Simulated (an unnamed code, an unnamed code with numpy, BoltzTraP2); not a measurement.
# SiC (Moissanite 3C): band edges, effective masses and transport, part 2 of 3

How do electrons and holes move in SiC (Moissanite 3C)? Find the band edges, their curvature and the transport coefficients against doping.

unnamed code; DFT LDA, scalar-relativistic, plane waves, PAW.

So far, gap on the ground-state mesh (eV): 1.32 in steps 2, 3 and 5.

## Step 6: Transport from the interpolated bands

Boltzmann transport with one relaxation time: doping only moves the chemical potential, and τ drops out of the Seebeck and Hall coefficients.

This step: DFT LDA, scalar-relativistic, plane waves, PAW (unnamed code with numpy post-processing).

This step gave:

| Quantity | Value |
| --- | --- |
| hole density-of-states mass at 300 K | 3.31 m_e, all valleys |
| electron density-of-states mass at 300 K | 0.691 m_e, all valleys; rough where light |
| gap used | 1.317 eV |

Rigid bands, constant relaxation time; rows that the mesh does not resolve are left out; x, y and z agree. Transport, by row, the first 40 of 47 rows:

```
T (K)  doping (cm^-3, + holes)  mu - E_VBM (eV)  S x (uV/K)  sigma/tau x (1/(Ω m s))  kappa_e/tau x (W/(m K s))  S² sigma/tau x (W/(m K² s))  R_H, B along z (cm³/C)  Lorenz number (1e-8 V²/K²)  conductivity mass (m_e)  minority/majority carriers  mean S with tau ~ 1/DOS (uV/K)
  300                 -1.00e21              1.8       -21.9                  7.74e19                    5.60e14                      3.71e10                -0.00569                        2.41                    0.364                    8.60e-32                           -10.9
  300                 -3.00e20            1.543       -46.8                  2.58e19                    1.81e14                      5.64e10                 -0.0192                        2.34                    0.328                    6.00e-27                           -28.1
  300                 -1.00e20            1.424       -89.8                  9.07e18                    5.91e13                      7.31e10                 -0.0576                        2.17                    0.311                    1.80e-24                           -61.2
  300                 -1.00e19            1.314      -250.4                  9.41e17                    5.32e12                      5.90e10                  -0.573                        1.88                      0.3                    1.30e-21                          -203.5
  300                 -3.00e18            1.278      -350.5                  2.83e17                    1.57e12                      3.48e10                   -1.91                        1.85                    0.299                    1.70e-20                          -300.9
  300                 -1.00e18            1.249      -444.1                  9.44e16                    5.20e11                      1.86e10                   -5.73                        1.84                    0.299                    1.60e-19                          -393.7
  300                 -1.00e17            1.189        -642                  9.44e15                    5.18e10                       3.89e9                   -57.3                        1.83                    0.299                    1.60e-17                          -591.3
  300                  1.00e17           0.1892       829.6                  4.88e15                    2.39e10                       3.36e9                    49.8                        1.63                    0.577                    1.60e-17                           795.3
  300                  1.00e18           0.1296       631.2                  4.88e16                    2.39e11                      1.95e10                    4.98                        1.63                    0.577                    1.60e-19                             597
  300                  3.00e18           0.1011       536.6                  1.46e17                    7.18e11                      4.22e10                    1.66                        1.64                    0.577                    1.80e-20                           502.5
  300                  1.00e19           0.0696       433.2                  4.87e17                    2.40e12                      9.14e10                   0.497                        1.64                    0.579                    1.60e-21                           399.3
  300                  3.00e19             0.04       339.4                  1.45e18                    7.23e12                      1.67e11                   0.164                        1.66                    0.582                    1.70e-22                           306.3
  300                  1.00e20           0.0047       238.7                  4.76e18                    2.45e13                      2.71e11                  0.0482                        1.72                    0.592                    1.30e-23                           207.9
  300                  3.00e20          -0.0357       152.9                  1.36e19                    7.68e13                      3.19e11                  0.0152                        1.88                     0.62                    9.00e-25                           125.6
  300                  1.00e21          -0.1088        79.5                  4.16e19                    2.72e14                      2.63e11                  0.0042                        2.17                    0.677                    1.60e-26                            58.9
  600                 -1.00e21            1.795       -43.7                  7.69e19                    1.08e15                      1.47e11                -0.00569                        2.35                    0.366                    3.40e-16                           -22.3
  600                 -3.00e20            1.534       -89.1                  2.55e19                    3.32e14                      2.02e11                 -0.0192                        2.17                    0.332                    1.80e-13                           -57.6
  600                 -1.00e20            1.404      -155.3                  8.86e18                    1.06e14                      2.14e11                 -0.0577                           2                    0.318                    6.60e-12                          -115.3
  600                 -3.00e19            1.313      -246.6                  2.71e18                    3.07e13                      1.65e11                  -0.192                        1.89                    0.312                    1.30e-10                          -200.6
  600                 -1.00e19            1.248      -337.5                  9.08e17                    1.01e13                      1.03e11                  -0.576                        1.85                     0.31                     1.40e-9                          -289.1
  600                 -3.00e18            1.183      -439.8                  2.73e17                    3.01e12                      5.28e10                   -1.92                        1.83                     0.31                     1.60e-8                          -390.5
  600                 -1.00e18            1.125      -534.1                  9.11e16                    1.00e12                      2.60e10                   -5.76                        1.83                    0.309                     1.50e-7                          -484.5
  600                 -1.00e17            1.006      -732.3                  9.11e15                    1.00e11                       4.89e9                   -57.6                        1.83                    0.309                     1.50e-5                          -682.7
  600                  1.00e17           0.4302       913.1                  4.38e15                    4.49e10                       3.65e9                    45.4                        1.71                    0.643                     1.50e-5                           879.1
  600                  1.00e18           0.3111       714.8                  4.38e16                    4.44e11                      2.24e10                    4.54                        1.69                    0.644                     1.50e-7                           681.4
  600                  3.00e18           0.2542       620.2                  1.31e17                    1.33e12                      5.05e10                    1.51                        1.69                    0.644                     1.60e-8                           586.8
  600                  1.00e19           0.1916       516.6                  4.38e17                    4.44e12                      1.17e11                   0.453                        1.69                    0.644                     1.50e-9                           483.2
  600                  3.00e19           0.1339       422.3                  1.31e18                    1.34e13                      2.34e11                   0.151                         1.7                    0.645                    1.60e-10                           389.1
  600                  1.00e20           0.0684       319.9                  4.34e18                    4.48e13                      4.44e11                  0.0448                        1.72                     0.65                    1.30e-11                           287.3
  600                  3.00e20           0.0023       229.1                  1.28e19                    1.37e14                      6.71e11                  0.0147                        1.78                    0.661                    1.20e-12                             198
  600                  1.00e21          -0.0928       138.4                  4.08e19                    4.75e14                      7.81e11                 0.00425                        1.94                    0.691                    6.00e-14                           111.7
  900                 -1.00e21            1.787       -64.9                  7.62e19                    1.56e15                      3.21e11                -0.00568                        2.27                     0.37                    7.20e-11                           -34.6
  900                 -3.00e20            1.516      -124.9                  2.50e19                    4.64e14                      3.90e11                 -0.0192                        2.06                    0.338                     7.80e-9                           -85.5
  900                 -1.00e20             1.37      -201.5                  8.64e18                    1.50e14                      3.51e11                 -0.0577                        1.93                    0.326                     1.60e-7                          -156.1
  900                 -3.00e19            1.253        -298                  2.63e18                    4.40e13                      2.33e11                  -0.192                        1.86                    0.322                     2.30e-6                          -249.3
  900                 -1.00e19            1.161      -390.4                  8.80e17                    1.46e13                      1.34e11                  -0.577                        1.84                     0.32                     2.30e-5                          -340.6
  900                 -3.00e18            1.066      -493.2                  2.64e17                    4.46e12                      6.43e10                   -1.92                        1.87                     0.32                     2.60e-4                            -443
  900                 -1.00e18             0.98      -585.6                  8.85e16                    1.77e12                      3.03e10                   -5.74                        2.22                    0.319                      0.0024                            -537
  900                 -1.00e17            0.815      -635.2                  1.14e16                    2.60e12                       4.60e9                   -40.3                        25.3                        -                        0.17                            -704
  900                  1.00e17           0.6756       458.9                  6.73e15                    4.20e12                       1.42e9                   0.266                        69.3                        -                        0.17                          -431.4
```

Mean of the diagonal. Seebeck coefficient against p-type doping:

```
p-type doping (cm^-3)  300 K (μV/K)  600 K (μV/K)  900 K (μV/K)
               1.0e17           830           913           459
               1.0e18           631           715           755
               3.0e18           537           620           668
               1.0e19           433           517           566
               3.0e19           339           422           471
               1.0e20           239           320           368
               3.0e20           153           229           276
               1.0e21          79.5           138           180
```

Table of density of states by energy, zero at the valence-band maximum; read off at these points:

```
energy (eV)  density of states (states/eV/cell)
      -1.50                                1.04
      -1.40                               0.997
      -1.38                                1.05
      -1.30                               0.967
      -1.28                                1.09
      -1.24                                1.07
      -1.20                                1.01
      -1.10                                1.04
      -1.06                                1.08
      -1.00                                0.85
      -0.96                               0.846
      -0.90                               0.678
      -0.80                                0.67
      -0.70                               0.556
      -0.60                               0.507
      -0.50                               0.461
      -0.40                               0.405
      -0.30                               0.391
      -0.20                               0.306
      -0.10                                0.22
       0.00                               0.029
       0.10                                   0
       0.20                                   0
       0.30                                   0
       0.40                                   0
       0.50                                   0
       0.60                                   0
       0.70                                   0
       0.80                                   0
       0.90                                   0
       1.00                                   0
       1.10                                   0
       1.20                                   0
       1.30                                   0
       1.40                              0.0240
       1.50                               0.032
       1.60                                0.04
       1.70                              0.0550
       1.80                               0.079
       1.90                              0.0750
       2.00                               0.097
       2.10                               0.119
       2.20                               0.118
       2.30                               0.110
       2.40                               0.162
       2.50                               0.144
       2.60                               0.188
       2.70                               0.205
       2.80                               0.181
```

Settings: bands on 24×24×24 points, 2526 star functions (5 a point), sums on 120×120×120; no shift of the gap.

The thermal density-of-states mass of electrons, 0.69 mₑ, agrees with 0.67 mₑ from the curvature and the valley count.

Wall times in the study that this comes from, which may hold more runs than are used here (unnamed code, LDA, SiC, 2 atoms, cutoff 420 eV), all on 4 threads of Arm Neoverse V1, shared host:

| run | k-mesh | dense mesh | wall time |
| --- | --- | --- | --- |
| SCF | 8×8×8 | – | 0.39 s |
| SCF | 10×10×10 | – | 0.6 s |
| SCF, dense-mesh levels and bands, from a saved state | 10×10×10 | 24×24×24 | 2.5 s |
| SCF and states at listed k-points, from a saved state | 10×10×10 | – | 1.1 s |

(Part 2 of 3 ends here.)

[Launcher and loader lines and one remark on files are left out of these logs.]

[Logs are printed without paths, hosts, clocks, repeated set-up lines and the standing remarks that a program may print on its own settings, such as how far it seeks lower states.]

[Hosts, paths, dates, database ids (printed as entryN), source tags and the programs' standing remarks are cut or masked in the printed files.]
